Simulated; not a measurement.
# AlCu (Pm-3m): phonon inputs changed, part 2 of 3

Which inputs matter for the phonons of AlCu (Pm-3m), and which break the run?

DFT PBEsol, scalar-relativistic, plane waves, PAW.

So far, highest frequency on the path or at a solved wavevector (cm⁻¹): step 2 (phonons on a q mesh) 330.

## 3. Test: a typed displacement of 0.08 Å

The change under test: a typed displacement of 0.08 Å. A short step drowns in force noise and a long one picks up anharmonic terms. Against the base run the input also has finite displacements, to which this key belongs, in place of linear response, in a 2×2×2 supercell.

The input, input.yaml:

```yaml
crystal:
  lattice:
    - [2.9551046821, 0.0, 0.0]
    - [0.0, 2.9551046821, 0.0]
    - [0.0, 0.0, 2.9551046821]
  atoms:
    - { symbol: Al, position: [0.0, 0.0, 0.0] }
    - { symbol: Cu, position: [0.5, 0.5, 0.5] }
kpoints:
  mp_grid: { grid: [12, 12, 12] }
hamiltonian:
  xc: pbesol
scf:
  occupations: { method: methfessel_paxton, width: 0.15 }
output:
  eigenvalues: true
phonons:
  method: fd
  supercell: [2, 2, 2]
  temperatures: { t_max: 1000, t_step: 50 }
  qpath:
    path:
      - [[0.0, 0.0, 0.0], [0.0, 0.5, 0.0], [0.5, 0.5, 0.0], [0.0, 0.0, 0.0], [0.5, 0.5, 0.5], [0.0, 0.5, 0.0]]
      - [[0.5, 0.5, 0.5], [0.5, 0.5, 0.0]]
    npoints: 10
  amplitude: 0.08
```

Launch:

```console
$ dft run input.yaml --threads 4 --pin off --max-ram 7168MiB --backend cpu --events-out ev --progress --plain --runs-dir out
```

Numbers of over 12 decimals in the logs are rounded to 6 here.

The log of the run:

```text
[...]
Crystal: 16 atoms, lattice volume = 206.447 Å³
Basis set: ecut = 420 eV, 3959 PW (Γ), exchange–correlation on 80×80×80 points (8 copies of the dense FFT grid, shifted against one another)
Bands: 106, of which v1, the nominal top of the filled ones, is band 88 counted from 1 (87 counted from 0)
Symmetry: 384 space group operations
k-points: 20 of 216
[...]
SCF iter   1: F=—  HF=-56909.143463 eV  |F-HF|=—  |Δ(HF+E_count)|=         —  Δρ=9.74e-8  dr2=5.12e-12  ethr=5.68e-12  ⟨swp⟩=3.0  Hψ=5432  notcnv=0  defer=9
[...]
SCF iter   2: F=-56909.143463 eV  HF=-56909.143463 eV  |F-HF|=7.28e-12  |Δ(HF+E_count)|=    0.00e0  S|Δr|=    0.00e0  Δρ=8.77e-8  dr2=8.34e-12  ethr=1.00e-12  ⟨swp⟩=3.9  Hψ=4532  notcnv=0
SCF 1 converged in 2 iterations: F = -56909.143463 eV  dr2 = 8.34e-12
[...]
Crystal: 2 atoms, lattice volume = 25.806 Å³
Basis set: ecut = 420 eV, 485 PW (Γ), exchange–correlation on 40×40×40 points (8 copies of the dense FFT grid, shifted against one another)
Bands: 15, of which v1, the nominal top of the filled ones, is band 11 counted from 1 (10 counted from 0)
Symmetry: 48 space group operations
k-points: 84 of 1728
[...]
SCF iter   2: F=-7113.642933 eV  HF=-7113.642933 eV  |F-HF|=7.21e-10  |Δ(HF+E_count)|=   6.66e-5  S|Δr|=    0.00e0  Δρ=1.81e-6  dr2=9.62e-10  ethr=9.77e-12  ⟨swp⟩=4.9  Hψ=4730  notcnv=0
SCF 2 converged in 2 iterations: F = -7113.642933 eV  dr2 = 9.62e-10
[...]
Symmetry: 6 space group operations
k-points: 32 of 216 (time reversal used)
[...]
SCF iter  11: F=-56909.120795 eV  HF=-56909.120795 eV  |F-HF|=1.46e-11  |Δ(HF+E_count)|=  3.64e-11  S|Δr|=    0.00e0  Δρ=9.64e-8  dr2=1.50e-11  ethr=1.00e-12  ⟨swp⟩=4.1  Hψ=10550  notcnv=0
SCF 3 converged in 11 iterations: F = -56909.120795 eV  dr2 = 1.50e-11
[...]
SCF iter  12: F=-56909.129394 eV  HF=-56909.129394 eV  |F-HF|=3.64e-11  |Δ(HF+E_count)|=  3.64e-11  S|Δr|=    0.00e0  Δρ=4.60e-8  dr2=3.53e-12  ethr=1.00e-12  ⟨swp⟩=3.0  Hψ=10943  notcnv=0
SCF 4 converged in 12 iterations: F = -56909.129394 eV  dr2 = 3.53e-12
[...]
the harmonic batch is solved at displacements of 0.04 Å and a dr2 threshold of 1.0e-9 eV too, to whose constants those of the typed 0.08 Å and 1.0e-9 eV are held (scf.occupations.method, Limitations)
SCF iter   1: F=—  HF=-56909.143463 eV  |F-HF|=—  |Δ(HF+E_count)|=         —  Δρ=9.74e-8  dr2=5.12e-12  ethr=5.68e-12  ⟨swp⟩=3.0  Hψ=5432  notcnv=0  defer=9
SCF iter   2: F=-56909.143463 eV  HF=-56909.143463 eV  |F-HF|=7.28e-12  |Δ(HF+E_count)|=    0.00e0  S|Δr|=    0.00e0  Δρ=8.77e-8  dr2=8.34e-12  ethr=1.00e-12  ⟨swp⟩=3.9  Hψ=4532  notcnv=0
SCF 5 converged in 2 iterations: F = -56909.143463 eV  dr2 = 8.34e-12
[...]
SCF iter  10: F=-56909.137816 eV  HF=-56909.137816 eV  |F-HF|=4.37e-11  |Δ(HF+E_count)|=  5.09e-11  S|Δr|=    0.00e0  Δρ=8.35e-8  dr2=3.31e-11  ethr=1.00e-12  ⟨swp⟩=4.0  Hψ=10390  notcnv=0
SCF 6 converged in 10 iterations: F = -56909.137816 eV  dr2 = 3.31e-11
[...]
SCF iter  10: F=-56909.139970 eV  HF=-56909.139970 eV  |F-HF|=7.28e-11  |Δ(HF+E_count)|=  1.60e-10  S|Δr|=    0.00e0  Δρ=1.06e-7  dr2=2.88e-11  ethr=1.00e-12  ⟨swp⟩=3.0  Hψ=11996  notcnv=0
SCF 7 converged in 10 iterations: F = -56909.139970 eV  dr2 = 2.88e-11
[...]
WARN: the harmonic batch is taken at displacements of 0.04 Å and a dr2 threshold of 1.0e-9 eV from here on, in place of the typed 0.08 Å and 1.0e-9 eV, a step that its levels, its solves or its constants may not bear out (scf.occupations.method, Limitations); of what is allowed (1 % of a squared frequency or a pattern's product, and what the solves leave) the two part by 1.67
[...]
SCF iter   1: F=—  HF=-56909.143463 eV  |F-HF|=—  |Δ(HF+E_count)|=         —  Δρ=9.74e-8  dr2=5.12e-12  ethr=5.68e-12  ⟨swp⟩=3.0  Hψ=5432  notcnv=0  defer=9
SCF iter   2: F=-56909.143463 eV  HF=-56909.143463 eV  |F-HF|=7.28e-12  |Δ(HF+E_count)|=    0.00e0  S|Δr|=    0.00e0  Δρ=8.77e-8  dr2=8.34e-12  ethr=1.00e-12  ⟨swp⟩=3.9  Hψ=4532  notcnv=0
SCF 8 converged in 2 iterations: F = -56909.143463 eV  dr2 = 8.34e-12
[...]
SCF iter  10: F=-56909.142053 eV  HF=-56909.142053 eV  |F-HF|=1.46e-11  |Δ(HF+E_count)|=  1.46e-11  S|Δr|=    0.00e0  Δρ=3.98e-8  dr2=7.11e-12  ethr=1.00e-12  ⟨swp⟩=3.2  Hψ=9157  notcnv=0
SCF 9 converged in 10 iterations: F = -56909.142053 eV  dr2 = 7.11e-12
[...]
SCF iter  10: F=-56909.142591 eV  HF=-56909.142591 eV  |F-HF|=0.00e0  |Δ(HF+E_count)|=  4.37e-11  S|Δr|=    0.00e0  Δρ=4.67e-8  dr2=4.38e-12  ethr=1.00e-12  ⟨swp⟩=3.4  Hψ=9618  notcnv=0
SCF 10 converged in 10 iterations: F = -56909.142591 eV  dr2 = 4.38e-12
the harmonic batch is taken at displacements of 0.02 Å and a dr2 threshold of 1.0e-9 eV from here on, in place of 0.04 Å and 1.0e-9 eV, a step that its levels, its solves or its constants may not bear out (scf.occupations.method, Limitations); of what is allowed (1 % of a squared frequency or a pattern's product, and what the solves leave) the two part by 0.41
SCF converged after 2 iterations
[...]
Free energy (F): -56909.143463 eV
[...]
Internal energy: -56909.140166 eV  (E = F + TS)
E sigma→0 (E₀):  -56909.142639 eV
Entropy (-TS):   -0.003297 eV (-0.206 meV/atom)
Fermi energy:    13.653948 eV
[...]
--- Band table (eV; the first three rows and the last of 20) ---
  k-point 0: bands = [... 84 lower, 10.4675, 12.7977, 12.7977, 12.7977, 13.6860, 13.6860, 13.6860, 14.2896, ... 14 higher]
  k-point 1: bands = [... 84 lower, 10.6195, 12.8359, 13.3788, 13.3788, 13.6044, 13.6044, 13.7276, 14.0257, ... 14 higher]
  k-point 2: bands = [... 84 lower, 11.2402, 12.5893, 12.5893, 12.9585, 13.5588, 13.8593, 14.3158, 14.4886, ... 14 higher]
  k-point 19: bands = [... 84 lower, 14.0603, 14.0603, 14.0603, 14.0603, 14.0603, 14.0603, 14.0603, 14.0603, ... 14 higher]
--- Phonons: 2 displaced members + reference (amplitude 0.02 Å, Σ member SCF iterations 20) ---
  symmetry images taken by strict's conditions (phonons.symmetry_images: auto; settled by no image being taken that strict refuses)
  ASR residual: 2.180e-4 → 0.000e0 eV/Å²; symmetrization residual: 2.064e-5 eV/Å²
  largest component of a force at the reference: 4.9e-28 eV/Å
  ASR residual per site (eV/Å²): 1.59e-4 2.18e-4
  Γ frequencies (cm⁻¹): 0.00 0.00 0.00 254.13 254.13 254.13
[...]
```

Wall time 2.1 min (4 threads of Intel Xeon 6975P-C (Granite Rapids), shared host); peak memory 1.2 GiB.

Numbers from this step:

```
atoms in the supercell                                  : 16
sum-rule residual before enforcement                    : 2.18e-4 eV/Å²
lowest frequency on the path                            : -49.20 cm⁻¹
highest frequency on the path or at a solved wavevector : 329.9 cm⁻¹
highest optical mode at the zone centre (no LO-TO term) : 254.1 cm⁻¹
lowest optical zone-centre mode                         : 254.1 cm⁻¹
```

Patterns of degenerate modes are one choice out of their space. The modes at Γ (shares of kinetic energy by element, %):

```tsv
mode	frequency (cm⁻¹)	symmetry	Al %	Cu %
1	0.0	acoustic	30	70
2	0.0	acoustic	30	70
3	0.0	acoustic	30	70
4	254.1	T1u	70	30
5	254.1	T1u	70	30
6	254.1	T1u	70	30
```

Displacements in mode 4 (254.1 cm⁻¹), the largest set to 1:
```
Al1  0.00 -0.29  1.00
Cu2  0.00  0.12 -0.42
```

With finite displacements and a typed displacement of 0.08 Å in place of linear response, the modes at Γ move by up to 0.1 cm⁻¹. The program judged the typed step too long and went on with 0.02 Å, as its log says.

## 4. Test: symmetry off

The change under test: symmetry off. The result should not change, only the cost. Against the base run the input also has no q mesh.

input.yaml, the sections that differ from step 3:

```yaml
crystal:
  lattice:
    - [2.9551046821, 0.0, 0.0]
    - [0.0, 2.9551046821, 0.0]
    - [0.0, 0.0, 2.9551046821]
  atoms:
    - { symbol: Al, position: [0.0, 0.0, 0.0] }
    - { symbol: Cu, position: [0.5, 0.5, 0.5] }
  symmetry: { detect: false }
phonons:
  method: dfpt
# kpoints, hamiltonian, scf, output: as in step 3
```

The log of the run:

```text
[...]
Crystal: 2 atoms, lattice volume = 25.806 Å³
Basis set: ecut = 420 eV, 485 PW (Γ), exchange–correlation on 40×40×40 points (8 copies of the dense FFT grid, shifted against one another)
Bands: 15, of which v1, the nominal top of the filled ones, is band 11 counted from 1 (10 counted from 0)
Symmetry: 1 space group operations
k-points: 868 of 1728 (time reversal used)
[...]
SCF iter   1: F=—  HF=-7113.651353 eV  |F-HF|=—  |Δ(HF+E_count)|=         —  Δρ=1.77e-2  dr2=4.15e-2  ethr=1.77e-3  ⟨swp⟩=4.1  Hψ=57839  notcnv=0
[...]
SCF iter   7: F=-7113.642933 eV  HF=-7113.642933 eV  |F-HF|=9.09e-13  |Δ(HF+E_count)|=  1.36e-10  S|Δr|=    0.00e0  Δρ=1.12e-7  dr2=8.15e-13  ethr=1.00e-12  ⟨swp⟩=5.1  Hψ=53051  notcnv=0
SCF 1 converged in 7 iterations: F = -7113.642933 eV  dr2 = 8.15e-13
[...]
DFPT response loops at Γ: preconditioner auto → Kerker (q_TF=auto, 2.657 Å⁻¹) (partly filled bands, converged f_vac=0.000); β = 1.00, the filter's whole step (`scf.mixing.beta` (0.50) is not read by the response loops under this deck's `scf.mixing.preconditioner`; to damp them name `kerker` or `kerker_dos`, under which they read `scf.mixing.beta`, and type it under 1.00, their step now; both keys bind the ground state too); Broyden in place of MSR1
SCF converged after 7 iterations
[...]
Free energy (F): -7113.642933 eV
[...]
Internal energy: -7113.642521 eV  (E = F + TS)
E sigma→0 (E₀):  -7113.642830 eV
Entropy (-TS):   -0.000412 eV (-0.206 meV/atom)
Fermi energy:    13.653948 eV
Step filling:    the computed levels leave a gap of 0.0000 eV = 0.0 smearing widths at the electron count; against every level under it full and every level over it empty, smearing changes F+E_penalty+E_count by -0.675 meV and its σ→0 estimate by -0.572 meV
[...]
--- Band table (eV; the first three rows and the last of 868) ---
  k-point 0: bands = [... 7 lower, 9.6773, 9.6773, 9.6773, 17.5806, 17.5806, 17.5806, 20.0417, 20.0417]
  k-point 1: bands = [... 7 lower, 9.6423, 9.6423, 9.6811, 16.2774, 17.7269, 17.7269, 20.0803, 21.1283]
  k-point 2: bands = [... 7 lower, 9.5498, 9.5498, 9.6916, 14.3158, 18.1542, 18.1542, 20.1941, 22.3161]
  k-point 867: bands = [... 7 lower, 10.1074, 10.1074, 14.2896, 14.2896, 14.2896, 15.7799, 15.9785, 15.9785]
--- Phonons (Γ-DFPT): 6 representative perturbations + reference, on 868 of 1728 k-points (Σ response iterations 21) ---
  k mesh reduced under 1 symmetry operation, with k and −k counted as one. Each operation leaves every solved perturbation unchanged. A smaller set is not used because the run's symmetry group and k mesh have no further operation
  ASR residual: 9.428e-5 → 0.000e0 eV/Å²; symmetrization residual: 2.537e-6 eV/Å²
  ASR residual per site (eV/Å²): 4.35e-5 9.43e-5
  Γ frequencies (cm⁻¹): 0.00 0.00 0.00 254.01 254.01 254.01
  non-analytic LO–TO correction: not included (Born effective charges unavailable; polar crystals: no LO–TO splitting at Γ)
```

Run time: 51 s. Hardware: 4 threads; peak memory 1.3 GiB.

Numbers from this step:

| Item | Value |
| --- | --- |
| sum-rule residual before enforcement | 9.43e-5 eV/Å² |
| highest optical mode at the zone centre (no LO-TO term) | 254.0 cm⁻¹ |
| lowest optical zone-centre mode | 254.0 cm⁻¹ |

Patterns of degenerate modes are one choice out of their space. Modes at Γ, with each element's share of the kinetic energy:

```tsv
mode	frequency (cm⁻¹)	symmetry	Al %	Cu %
1	0.0	acoustic	30	70
2	0.0	acoustic	30	70
3	0.0	acoustic	30	70
4	254.0	T1u	70	30
5	254.0	T1u	70	30
6	254.0	T1u	70	30
```

With symmetry off the modes at Γ move by less than 0.1 cm⁻¹.

## 5. Test: SCF threshold 1e-07 eV

The change under test: SCF threshold 1e-07 eV. Left out, the threshold of a response run is 1e-10 eV or tighter, since second derivatives need a tighter ground state than energies do; the typed value is looser. Against the base run the input also has a 2×2×2 q mesh.

input.yaml, as its differences from that of step 4:

```diff
@@ -8,3 +8,2 @@
     - { symbol: Cu, position: [0.5, 0.5, 0.5] }
-  symmetry: { detect: false }
 kpoints:
@@ -15,2 +14,3 @@
   occupations: { method: methfessel_paxton, width: 0.15 }
+  convergence: { dr2_threshold: 1.0e-07 }
 output:
@@ -19 +19,8 @@
   method: dfpt
+  qmesh: [2, 2, 2]
+  temperatures: { t_max: 1000, t_step: 50 }
+  qpath:
+    path:
+      - [[0.0, 0.0, 0.0], [0.0, 0.5, 0.0], [0.5, 0.5, 0.0], [0.0, 0.0, 0.0], [0.5, 0.5, 0.5], [0.0, 0.5, 0.0]]
+      - [[0.5, 0.5, 0.5], [0.5, 0.5, 0.0]]
+    npoints: 10
```

The log of the run:

```text
[...]
Crystal: 2 atoms, lattice volume = 25.806 Å³
Basis set: ecut = 420 eV, 485 PW (Γ), exchange–correlation on 40×40×40 points (8 copies of the dense FFT grid, shifted against one another)
Bands: 15, of which v1, the nominal top of the filled ones, is band 11 counted from 1 (10 counted from 0)
Symmetry: 48 space group operations
k-points: 84 of 1728
[...]
SCF iter   1: F=—  HF=-7113.651350 eV  |F-HF|=—  |Δ(HF+E_count)|=         —  Δρ=1.77e-2  dr2=4.15e-2  ethr=1.77e-3  ⟨swp⟩=4.2  Hψ=5638  notcnv=0
[...]
SCF iter   6: F=-7113.642933 eV  HF=-7113.642933 eV  |F-HF|=1.38e-10  |Δ(HF+E_count)|=   1.08e-8  S|Δr|=    0.00e0  Δρ=1.30e-6  dr2=1.67e-10  ethr=4.30e-11  ⟨swp⟩=4.4  Hψ=6416  notcnv=0
SCF 1 converged in 6 iterations: F = -7113.642933 eV  dr2 = 1.67e-10
[...]
SCF iter   2: F=-7113.642933 eV  HF=-7113.642933 eV  |F-HF|=4.00e-11  |Δ(HF+E_count)|=   1.13e-7  S|Δr|=    0.00e0  Δρ=7.66e-7  dr2=5.60e-11  ethr=1.00e-12  ⟨swp⟩=4.6  Hψ=4203  notcnv=0
SCF 2 converged in 2 iterations: F = -7113.642933 eV  dr2 = 5.60e-11
[...]
NSCF: frozen V_eff on 84 k-points
[...]
SCF converged after 6 iterations
[...]
Free energy (F): -7113.642933 eV
[...]
Internal energy: -7113.642521 eV  (E = F + TS)
E sigma→0 (E₀):  -7113.642830 eV
Entropy (-TS):   -0.000412 eV (-0.206 meV/atom)
Fermi energy:    13.653947 eV
[...]
--- Band table (eV; the first three rows and the last of 84) ---
  k-point 0: bands = [... 7 lower, 9.6773, 9.6773, 9.6773, 17.5806, 17.5806, 17.5806, 20.0417, 20.0417]
  k-point 1: bands = [... 7 lower, 9.6423, 9.6423, 9.6811, 16.2774, 17.7269, 17.7269, 20.0803, 21.1283]
  k-point 2: bands = [... 7 lower, 9.5498, 9.5498, 9.6916, 14.3158, 18.1542, 18.1542, 20.1941, 22.3161]
  k-point 83: bands = [... 7 lower, 10.1074, 10.1074, 14.2896, 14.2896, 14.2896, 15.7799, 15.9785, 15.9785]
[...]
ASR residual: 4.292e-4 → 0.000e0 eV/Å²; symmetrization residual: 2.854e-7 eV/Å²
  ASR residual per site (eV/Å²): 1.21e-4 4.29e-4
  Γ frequencies (cm⁻¹): 0.00 0.00 0.00 254.01 254.01 254.01
--- Phonons (arbitrary-q DFPT): 4 irreducible q on the 2×2×2 mesh ---
[...]
interpolated dispersion: 62 rows × 6 modes
[...]
```

It took 36 s on 4 threads; peak memory 0.69 GiB; 2.1 min of CPU time.

Numbers from this step:

- sum-rule residual before enforcement: 4.29e-4 eV/Å²
- lowest frequency on the path: -49.22 cm⁻¹
- highest frequency on the path or at a solved wavevector: 329.8 cm⁻¹

Frequencies (cm⁻¹) solved at each irreducible wavevector; negative means imaginary. Frequencies by wavevector, by row:

```tsv
q in reciprocal lattice units	star	mode 1	mode 2	mode 3	mode 4	mode 5	mode 6
0 0 0	1	0	0	0	254	254	254
0 0 -0.5	3	129.5	129.5	155.7	230.7	230.7	329.8
0 -0.5 -0.5	3	-49.2	-49.2	149.1	236.8	324.9	324.9
-0.5 -0.5 -0.5	1	121.5	121.5	121.5	284.4	284.4	284.4
```

Patterns of degenerate modes are one choice out of their space. The modes at Γ (shares of kinetic energy by element, %):

```tsv
mode	frequency (cm⁻¹)	symmetry	Al %	Cu %
1	0.0	acoustic	30	70
2	0.0	acoustic	30	70
3	0.0	acoustic	30	70
4	254.0	T1u	70	30
5	254.0	T1u	70	30
6	254.0	T1u	70	30
```

With SCF threshold 1e-07 eV the modes at Γ move by less than 0.1 cm⁻¹. The program converged the ground state far past the typed threshold, as a response run does, so the frequencies hardly move; the sum-rule residuals can still show it.

[end of part 2 of 3]

[Logs are printed without paths, hosts, clocks, repeated set-up lines and the standing remarks that a program may print on its own settings, such as how far it seeks lower states.]

[Hosts, paths, dates, database ids (printed as entryN), source tags and the programs' standing remarks are cut or masked in the printed files.]
